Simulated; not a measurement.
**AlAs (F-43m): phonon inputs changed**

Wanted: the effect of changed and faulty phonon settings on AlAs (F-43m).

Program: an electronic-structure code. Level of theory: DFT LDA, scalar-relativistic, plane waves, PAW; PAW set soft_1. Results are calculated unless marked as measured.

## 1. Starting point

The structure is cubic, space group F-43m (No. 216). The conventional cell has a = 5.629 Å, b = 5.629 Å, c = 5.629 Å, α = 90.00°, β = 90.00°, γ = 90.00°. Nearest to Al lie 4 As at 2.44 Å. As has 4 Al at 2.44 Å nearest. Farther neighbours are not listed.

## 2. Linear response at the zone centre

The cell comes from relaxations at this level that are not shown. The zone centre comes first: it holds the modes that light can see, as far as symmetry allows. The response to a homogeneous field gives the Born charges and the dielectric tensor, and its change with displacement the Raman tensors.

input.yaml reads:

```yaml
crystal:
  lattice:
    - [0.0, 2.8144366931, 2.8144366931]
    - [2.8144366931, 0.0, 2.8144366931]
    - [2.8144366931, 2.8144366931, 0.0]
  atoms:
    - { symbol: Al, position: [0.0, 0.0, 0.0] }
    - { symbol: As, position: [0.25, 0.25, 0.25] }
kpoints:
  mp_grid: { grid: [12, 12, 12] }
hamiltonian:
  xc: lda
  pseudopotentials: { kind: paw, paw: { folder: soft_1 }, xc_functional: pbe }
scf:
  occupations: { method: fixed }
output:
  eigenvalues: true
phonons:
  method: dfpt
  dielectric: true
  rigid_motions: translations
  raman: true
```

On the command line:

```sh
dft run input.yaml --threads 4 --pin off --max-ram 10240MiB --backend cpu --events-out ev --progress --plain --runs-dir out
```

Numbers of over 12 decimals in the logs are rounded to 6 here.

Log:

```text
Engine: dft, aarch64-unknown-linux-gnu
Pseudopotentials: kind: paw
Pseudopotential: Al, paw, valence charge 3, recommended cutoff 420 eV (normal), soft_1/Al.paw
Pseudopotential: As, paw, valence charge 15, recommended cutoff 420 eV (normal), soft_1/As.paw
Functional definition: SPW92
  exchange = slater_x
  correlation = pw_c
Crystal: 2 atoms, lattice volume = 44.587 Å³
Basis set: ecut = 420 eV, 893 PW (Γ), exchange–correlation on 54×54×54 points (8 copies of the dense FFT grid, shifted against one another)
Bands: 13, of which v1, the nominal top of the filled ones, is band 9 counted from 1 (8 counted from 0)
Symmetry: 24 space group operations
k-points: 280 of 1728 (irreducible under 4 space group operations, time reversal used)
Non-local potential: Al, projectors of the file, l = 0: 2, l = 1: 2, l = 2: 1
Non-local potential: As, projectors of the file, l = 0: 2, l = 1: 2, l = 2: 3, l = 3: 1
PAW form: soft (Blöchl's): semilocal exchange-correlation on the pseudo side does not see the compensation charge
PAW frozen core: Al, regenerated for the run's functional, and the local potential with it (the file was generated under x = pbe(κ = 0.804, μ = 0.219515), c = pbe(β = 0.066725))
PAW frozen core: As, regenerated for the run's functional, and the local potential with it (the file was generated under x = pbe(κ = 0.804, μ = 0.219515), c = pbe(β = 0.066725))
PAW one-centre angular grid: Al, 110 points (default); XC on 64 Gauss nodes
PAW one-centre angular grid: As, 590 points (default); XC on 64 Gauss nodes
Initial density: superposition of atomic densities (chi_scale 0.1, normalization cell, long waves kept (reshape's long-wave potential 0.00 eV rms))
Initial wavefunctions: pseudopotential atomic-orbital guess
Functional: x = slater, c = lda
SCF iter   1: F=—  HF=-5287.760356 eV  |F-HF|=—  |Δ(HF+E_count)|=         —  Δρ=3.80e-2  dr2=7.68e-1  ethr=3.10e-3  ⟨swp⟩=4.6  Hψ=18741  notcnv=0  defer=493
preconditioner: auto → none  [insulator: Δε(μ)=1.888 eV  Ē_g=10.217 eV  n_scr=14 (ndim 8)  ℏωp=15.7 eV  f_vac=0.000  ε∞_Penn≈3.4]
SCF iter   2: F=—  HF=-5287.524927 eV  |F-HF|=—  |Δ(HF+E_count)|=   2.35e-1  Δρ=1.59e-2  dr2=8.35e-2  ethr=3.10e-3  ⟨swp⟩=2.1  Hψ=6765  notcnv=0  defer=489
SCF iter   3: F=—  HF=-5287.499452 eV  |F-HF|=—  |Δ(HF+E_count)|=   2.55e-2  Δρ=4.24e-3  dr2=8.29e-3  ethr=4.64e-4  ⟨swp⟩=2.5  Hψ=6555  notcnv=0  defer=511
SCF iter   4: F=—  HF=-5287.495933 eV  |F-HF|=—  |Δ(HF+E_count)|=   3.52e-3  Δρ=9.18e-4  dr2=2.11e-4  ethr=4.61e-5  ⟨swp⟩=2.0  Hψ=6664  notcnv=0  defer=548
SCF iter   5: F=—  HF=-5287.495888 eV  |F-HF|=—  |Δ(HF+E_count)|=   4.57e-5  Δρ=1.67e-4  dr2=4.66e-6  ethr=1.17e-6  ⟨swp⟩=3.0  Hψ=5565  notcnv=0  defer=548
SCF iter   6: F=—  HF=-5287.495888 eV  |F-HF|=—  |Δ(HF+E_count)|=   1.98e-7  Δρ=2.08e-5  dr2=6.82e-8  ethr=2.59e-8  ⟨swp⟩=2.0  Hψ=5553  notcnv=0  defer=2
SCF iter   7: F=—  HF=-5287.495888 eV  |F-HF|=—  |Δ(HF+E_count)|=   3.28e-9  Δρ=7.68e-7  dr2=1.69e-10  ethr=3.79e-10  ⟨swp⟩=2.0  Hψ=5305  notcnv=0
SCF iter   8: F=-5287.495888 eV  HF=-5287.495888 eV  |F-HF|=0.00e0  |Δ(HF+E_count)|=  4.00e-11  Δρ=1.12e-7  dr2=4.18e-12  ethr=1.00e-12  ⟨swp⟩=7.3  Hψ=21169  notcnv=0
SCF 1 converged in 8 iterations: F = -5287.495888 eV  dr2 = 4.18e-12
  greatest PAW one-centre occupation: 0.999 electrons in one spin orbital (limit 2), on the As atom at site 1 (counted from 0), in its partial waves of l = 2
NSCF: frozen V_eff on 1 k-points
DFPT response loops at Γ: preconditioner auto → none (the input reference at scf.mixing.eps_inf says where Resta's filter doesn't serve); β = 0.50; Broyden in place of MSR1
── the response to a field inside a basis, on 12×12×12 k-points: an SCF that follows is theirs, and a resumed run solves both again ──
Bands: 10, of which v1, the nominal top of the filled ones, is band 9 counted from 1 (8 counted from 0)
k-points: 182
Initial density: handed on by an earlier stage of this run
Initial wavefunctions: pseudopotential atomic-orbital guess (no wavefunctions were taken with the density)
Eigensolver: Dense (182 Hₖ)
SCF iter   1: F=—  HF=-5287.494775 eV  |F-HF|=—  |Δ(HF+E_count)|=         —  Δρ=7.03e-5  dr2=7.84e-7  ethr=1.00e-1
preconditioner: auto → none  [insulator: Δε(μ)=1.418 eV  Ē_g=7.714 eV  n_scr=14 (ndim 8)  ℏωp=15.7 eV  f_vac=0.001  ε∞_Penn≈5.2]
SCF iter   2: F=—  HF=-5287.494775 eV  |F-HF|=—  |Δ(HF+E_count)|=   1.66e-7  Δρ=3.91e-5  dr2=2.75e-7  ethr=4.36e-9
SCF iter   3: F=—  HF=-5287.494775 eV  |F-HF|=—  |Δ(HF+E_count)|=   5.98e-8  Δρ=8.22e-6  dr2=2.27e-8  ethr=1.53e-9
SCF iter   4: F=—  HF=-5287.494775 eV  |F-HF|=—  |Δ(HF+E_count)|=   1.08e-8  Δρ=1.24e-6  dr2=3.66e-10  ethr=1.26e-10
SCF iter   5: F=-5287.494775 eV  HF=-5287.494775 eV  |F-HF|=7.28e-12  |Δ(HF+E_count)|=  8.46e-11  Δρ=2.46e-7  dr2=1.22e-11  ethr=2.03e-12
SCF 1 converged in 5 iterations: F = -5287.494775 eV  dr2 = 1.22e-11
DFPT response loops at Γ: mixed as the last ones told, above
DFPT response loops at Γ: mixed as the last ones told, above
WARN: field response: ε∞ stands inside a basis, on 12×12×12 points; the force constants stand on the 12×12×12 k-mesh, whose period is 13.70 times the interband length at k = (0.0000, 0.0000, 0.0000), direct gap 1.984 eV, under 14: take them and everything formed from them as unconverged, and compare with a denser kpoints.mp_grid
SCF converged after 8 iterations
Free energy (F): -5287.495888 eV
Harris-Foulkes:  -5287.495888 eV  (|F-HF|=0.00e0)
Internal energy: -5287.495888 eV  (E = F + TS)
E sigma→0 (E₀):  -5287.495888 eV
Fermi energy:    6.043988 eV
--- Per-component energies (eV) ---
  E_band       = -274.300363
  E_kinetic    = 121.802057
  E_local      = -2373.691099  (includes V_loc(G=0)·N_el)
  E_nonlocal   = -378.877897
  E_hartree    = 1291.345558
  E_xc         = -107.990406
  E_vxc        = -103.980308  (∫ρ·V_xc dr)
  E_paw        = -2377.618725  (= ΣΔE_a)
  E_vpaw       = -122.244125  (= ΣTr[D̂ρ^β])
  E_aug_tail   = -0.000017  (compensation charges beyond the density's cutoff)
  E_ewald      = -1464.596305
  E_core_change = 2.130946  (= ΣΔE_core)
  E_smearing   = -0.000000  (= −TS)
  E_closure    = -0.000000  (closes the sum)
  Σ components = -5287.495888   (vs F -5287.495888, Δ=0.00e0)
--- Band table (eV; the first three rows and the last of 280) ---
  k-point 0: bands = [... 5 lower, -5.9591, 6.0440, 6.0440, 6.0440, 8.0283, 10.3417, 10.3417, 10.3417]
  k-point 1: bands = [... 5 lower, -5.8896, 5.2413, 5.9668, 5.9668, 8.5724, 10.4488, 10.4804, 10.4804]
  k-point 2: bands = [... 5 lower, -5.6872, 3.9069, 5.7786, 5.7786, 8.8268, 10.7800, 10.7800, 11.2211]
  k-point 279: bands = [... 5 lower, -3.9289, 0.9115, 2.7916, 3.1605, 10.3060, 11.7052, 11.7311, 12.0527]
--- Phonons (Γ-DFPT): 2 representative perturbations + reference, on 280 of 1728 k-points (Σ response iterations 7) ---
  k mesh reduced under 4 symmetry operations, with k and −k counted as one. Each operation leaves every solved perturbation unchanged. A smaller set is not considered because the run solves the response to a homogeneous field
  ASR residual: 5.141e-5 → 0.000e0 eV/Å²; symmetrization residual: 1.998e-6 eV/Å²
  ASR residual per site (eV/Å²): 1.30e-5 5.14e-5
  Γ frequencies (cm⁻¹): 0.00 0.00 0.00 358.35 358.35 358.35
  ε∞ (high-frequency dielectric tensor):
        9.437993     0.000000    -0.000000
        0.000000     9.437993     0.000000
       -0.000000     0.000000     9.437993
  ε⁰ (static dielectric tensor: ions relaxed, cell fixed):
       11.437038     0.000000    -0.000000
        0.000000    11.437038    -0.000000
       -0.000000    -0.000000    11.437038
  ε⁰ − ε∞ (ionic part):
        1.999045    -0.000000     0.000000
       -0.000000     1.999045    -0.000000
        0.000000    -0.000000     1.999045
  softest optical mode at Γ: 358.35 cm⁻¹; the repairs (sum rule, projections) moved no ω² at Γ by more than (0.55 cm⁻¹)²
  Born effective charges Z* (e; rows j = field, columns β = displacement):
    site 0:
         2.14812   -0.00000    0.00000
        -0.00000    2.14812    0.00000
         0.00000    0.00000    2.14812
    site 1:
        -2.14812    0.00000   -0.00000
         0.00000   -2.14812   -0.00000
        -0.00000   -0.00000   -2.14812
  Z* charge neutrality: 8.314e-5 e pre-enforcement
  solved inside a basis spanned on kpoints, on 12×12×12 k-points transformed towards the longest dipole: ε∞ is read to err by 2.7e-2, Z* by 1.6e-2 e (field_mesh: kpoints solves on kpoints); Z* is corrected for what the basis lacks
  Raman tensors (in the event stream and the table raman_tensors.tsv): an entry may err by 1.2e-2 Å², one of the second-order susceptibility by 1.1e-1 pm/V (basis, points and sum rule); their sum over the sites missed zero by 3.839e-5 Å² ahead of its enforcement
  optical modes at Γ without the LO–TO term, one row a degenerate level:
      ω (cm⁻¹)  modes    IR ((D/Å)²/amu)  static Raman (Å⁴/amu)  depolarisation
        358.35      3            16.0996               209.5751           0.750
  optical modes at Γ + LO–TO along q̂ = [1.0000, 0.0000, 0.0000]:
      ω (cm⁻¹)  modes    IR ((D/Å)²/amu)  static Raman (Å⁴/amu)  depolarisation
        358.35      2            10.7331               139.7167           0.750
        394.48      1             5.3665               174.7994           0.750
  optical modes at Γ + LO–TO along q̂ = [0.0000, 1.0000, 0.0000]:
      ω (cm⁻¹)  modes    IR ((D/Å)²/amu)  static Raman (Å⁴/amu)  depolarisation
        358.35      2            10.7331               139.7167           0.750
        394.48      1             5.3665               174.7994           0.750
  optical modes at Γ + LO–TO along q̂ = [0.0000, 0.0000, 1.0000]:
      ω (cm⁻¹)  modes    IR ((D/Å)²/amu)  static Raman (Å⁴/amu)  depolarisation
        358.35      2            10.7331               139.7167           0.750
        394.48      1             5.3665               174.7994           0.750
```

Wall time 1.7 min (4 threads of Arm Neoverse V2, shared host); peak memory 1.3 GiB; 6.7 min of CPU time.

This step gave:

```yaml
gap_on_the_k_mesh: 1.325 eV
volume_per_atom: 22.29 Å³
sum_rule_residual_before_enforcement: 5.14e-5 eV/Å²
miss_of_the_charge_sum_rule: 8.31e-5 e
estimated_error_of_the_dielectric_tensor: 0.02664
estimated_error_of_the_born_charges: 0.01558 e
point_group: -43m
highest_optical_mode_at_the_zone_centre_no_lo_to_term: 358.4 cm⁻¹
lowest_optical_zone_centre_mode: 358.4 cm⁻¹
mean_high_frequency_dielectric_constant: 9.438
largest_born_charge_third_of_the_trace: 2.148 e
mean_static_dielectric_constant: 11.44
top_of_the_zone_centre_spectrum_with_the_field: 394.5 cm⁻¹
```

Without the LO-TO term. Patterns of degenerate modes are one choice out of their space. The modes at Γ (shares of kinetic energy by element, %):

```csv
mode,frequency (cm⁻¹),symmetry,Al %,As %
1,0.0,acoustic,26,74
2,0.0,acoustic,26,74
3,0.0,acoustic,26,74
4,358.4,T2,74,26
5,358.4,T2,74,26
6,358.4,T2,74,26
```

Displacements in mode 6 (358.4 cm⁻¹), the largest set to 1:
```
Al1  0.00  0.00  1.00
As2  0.00  0.00 -0.36
```

Before it was imposed, the acoustic sum rule was missed by 5.1e-5 eV/Å² and the charge sum rule by 8.3e-5 e. Small misses are needed for a sound result but don't prove that mesh and cutoff are converged. The lowest optical mode is real, 358 cm⁻¹.

The log warns of the k mesh: “the force constants stand on the 12×12×12 k-mesh, whose period is 13.70 times the interband length at k = (0.0000, 0.0000, 0.0000), direct gap 1.984 eV, under 14: take them and everything formed from them as unconverged”.

## 3. The dispersion

Stability and thermal properties need the whole zone. Linear response on a 4×4×4 q mesh gives force constants as far as a supercell of that size would, and the tensors from the zone-centre run are typed in so that the long-range dipole term is interpolated apart.

input.yaml, the sections that differ from step 2:

```yaml
phonons:
  method: dfpt
  qmesh: [4, 4, 4]
  temperatures: { t_max: 1000, t_step: 50 }
  qpath:
    path:
      - [[0.0, 0.0, 0.0], [-0.5, -0.5, 0.0], [-0.375, -0.375, 0.25]]
      - [[-0.375, 0.0, 0.375], [0.0, 0.0, 0.0], [0.0, 0.0, 0.5], [-0.5, -0.25, 0.25], [-0.5, -0.5, 0.0]]
    npoints: 10
  non_analytic_term:
    high_frequency_dielectric_tensor: [[9.438, 0.0, 0.0], [0.0, 9.438, 0.0], [0.0, 0.0, 9.438]]
    born_effective_charges:
      - { species: Al, tensor: [[2.1481, 0.0, 0.0], [0.0, 2.1481, 0.0], [0.0, 0.0, 2.1481]] }
      - { species: As, tensor: [[-2.1481, 0.0, 0.0], [0.0, -2.1481, 0.0], [0.0, 0.0, -2.1481]] }
    source: "zone-centre run at this cell"
# crystal, kpoints, hamiltonian, scf, output: as in step 2
```

Log:

```text
Warning: phonons: the dynamical matrix that this run interpolates holds no multipole term above the dipole-dipole one, and a site of this crystal is no centre of inversion, so its interpolated transverse optical and acoustic branches and sound speeds can stay off near Gamma, and the density of states and the thermodynamics with them. What a run solves at a wave vector of phonons.qpoints, Gamma apart, where the deck admits one, is free of this, and under fd what a larger phonons.supercell samples
[...]
Crystal: 2 atoms, lattice volume = 44.587 Å³
Basis set: ecut = 420 eV, 893 PW (Γ), exchange–correlation on 54×54×54 points (8 copies of the dense FFT grid, shifted against one another)
Bands: 13, of which v1, the nominal top of the filled ones, is band 9 counted from 1 (8 counted from 0)
Symmetry: 24 space group operations
k-points: 72 of 1728 (time reversal used)
[...]
SCF iter   1: F=—  HF=-5287.760364 eV  |F-HF|=—  |Δ(HF+E_count)|=         —  Δρ=3.80e-2  dr2=7.68e-1  ethr=3.10e-3  ⟨swp⟩=4.6  Hψ=4807  notcnv=0  defer=120
[...]
SCF iter   8: F=-5287.495888 eV  HF=-5287.495888 eV  |F-HF|=1.82e-12  |Δ(HF+E_count)|=  3.09e-11  Δρ=1.09e-7  dr2=3.90e-12  ethr=1.00e-12  ⟨swp⟩=7.3  Hψ=5419  notcnv=0
SCF 1 converged in 8 iterations: F = -5287.495888 eV  dr2 = 3.90e-12
[...]
NSCF: frozen V_eff on 72 k-points
[...]
DFPT response loops at q = (0, 0, 0) (fractional): preconditioner auto → none (the input reference at scf.mixing.eps_inf says where Resta's filter doesn't serve); β = 0.50; Broyden in place of MSR1
[...]
SCF converged after 8 iterations
Free energy (F): -5287.495888 eV
[...]
Internal energy: -5287.495888 eV  (E = F + TS)
E sigma→0 (E₀):  -5287.495888 eV
Fermi energy:    6.043988 eV
[...]
--- Band table (eV; the first three rows and the last of 72) ---
  k-point 0: bands = [... 5 lower, -5.9591, 6.0440, 6.0440, 6.0440, 8.0283, 10.3417, 10.3417, 10.3417]
  k-point 1: bands = [... 5 lower, -5.8896, 5.2413, 5.9668, 5.9668, 8.5724, 10.4488, 10.4804, 10.4804]
  k-point 2: bands = [... 5 lower, -5.6872, 3.9069, 5.7786, 5.7786, 8.8268, 10.7800, 10.7800, 11.2211]
  k-point 71: bands = [... 5 lower, -3.9289, 0.9115, 2.7916, 3.1605, 10.3060, 11.7052, 11.7311, 12.0527]
--- Phonons (Γ-DFPT): 2 representative perturbations + reference (Σ response iterations 7) ---
  ASR residual: 4.971e-5 → 0.000e0 eV/Å²; symmetrization residual: 1.925e-6 eV/Å²
  ASR residual per site (eV/Å²): 1.25e-5 4.97e-5
  Γ frequencies (cm⁻¹): 0.00 0.00 0.00 358.35 358.35 358.35
--- Phonons (arbitrary-q DFPT): 8 irreducible q on the 4×4×4 mesh ---
  q = [0.0000, 0.0000, 0.0000] (star 1, of the zone-centre solve; hermiticity 4.11e-7, symmetrization 4.21e-12): -0.00 0.00 0.00 358.35 358.35 358.35
  q = [0.0000, 0.0000, 0.2500] (star 8, 2 solved perturbations on 936 of 1728 k-point pairs; hermiticity 6.71e-8, symmetrization 8.78e-13): 58.95 58.95 145.75 350.00 350.00 382.96
[...]
q = [0.0000, 0.2500, 0.2500] (star 6, 4 solved perturbations in 1608 linear systems a pass and spin channel, the states on 510 of 1728 k-point pairs; hermiticity 1.36e-7, symmetrization 2.09e-13): 81.66 81.66 148.00 338.53 338.53 391.48
[...]
sum rule: each row above includes the acoustic sum rule's correction from the zone centre's row sums; it moved no ω² by more than (0.42 cm⁻¹)²
  mesh force constants: q→R imaginary residual 1.95e-18; ASR residual 4.971e-5 → 0.000e0 eV/Å²; symmetrization residual 3.553e-15 eV/Å²
  interpolated dispersion: 63 rows × 6 modes
  density of states and harmonic sums: on the 20×20×20 q-mesh, interpolated from the force constants of a 4×4×4 supercell (with the dipole–dipole term of supplied tensors)
  largest difference from the sums on the solved wave vectors: F 1.02e-2 eV, S 1.42e-5 and C_V 4.00e-6 eV/K
  zero-point energy: 0.087916 eV/cell   skipped modes (ω ≤ 0): 3   left out of the sums: 6.25e-5 of the cell's modes: C_V's classical limit lies that fraction below 3 k_B per atom; for a crystal, a wire or a layer, F and S can be off by more, and a phonons.interpolated_qmesh denser along its periods is the remedy for the sampling
```

The job ended after 2.9 min (4 threads; peak memory 2.2 GiB).

This step gave:

- sum-rule residual before enforcement: 4.97e-5 eV/Å²
- lowest frequency on the path: 0 cm⁻¹
- highest frequency on the path or at a solved wavevector: 394.5 cm⁻¹
- mean frequency: 236.4 cm⁻¹
- Debye temperature (second moment): 491 K
- logarithmic mean frequency: 200.4 cm⁻¹
- lowest mode on the q mesh (acoustic modes at Γ apart): 58.95 cm⁻¹
- zero-point energy per atom: 43.96 meV
- heat capacity at 300 K: 21.99 J/(mol atoms K)
- vibrational entropy at 300 K: 27.50 J/(mol atoms K)
- edges of the widest gap between branches, on path and mesh: 213.1, 326.6 cm⁻¹

Frequencies (cm⁻¹) solved at each irreducible wavevector; negative means imaginary. Frequencies by wavevector, by row:

```csv
q in reciprocal lattice units,star,mode 1,mode 2,mode 3,mode 4,mode 5,mode 6
0 0 0,1,0,0,0,358.4,358.4,358.4
0 0 0.25,8,59,59,145.8,350,350,383
0 0 -0.5,4,70.7,70.7,209.2,348,348,367.8
0 0.25 0.25,6,81.7,81.7,148,338.5,338.5,391.5
0 0.25 -0.5,24,90.3,124,191.1,336.2,336.4,363.3
0 0.25 -0.25,12,84.8,123.4,176.1,339,341.2,359
0 -0.5 -0.5,3,94.5,94.5,213.1,331.9,331.9,388.7
0.25 -0.5 -0.25,6,122.3,130.5,194.5,335.8,336.1,341.6
```

Symmetry leaves 8 wavevectors to solve. The lowest mode among them, the acoustic zeros apart, lies at q = (0, 0, 0.25) and is real, 59.0 cm⁻¹.

(Continued in part 2 of 3.)

[Logs are printed without paths, hosts, clocks, repeated set-up lines and the standing remarks that a program may print on its own settings, such as how far it seeks lower states.]

[Hosts, paths, dates, database ids (printed as entryN), source tags and the programs' standing remarks are cut or masked in the printed files.]
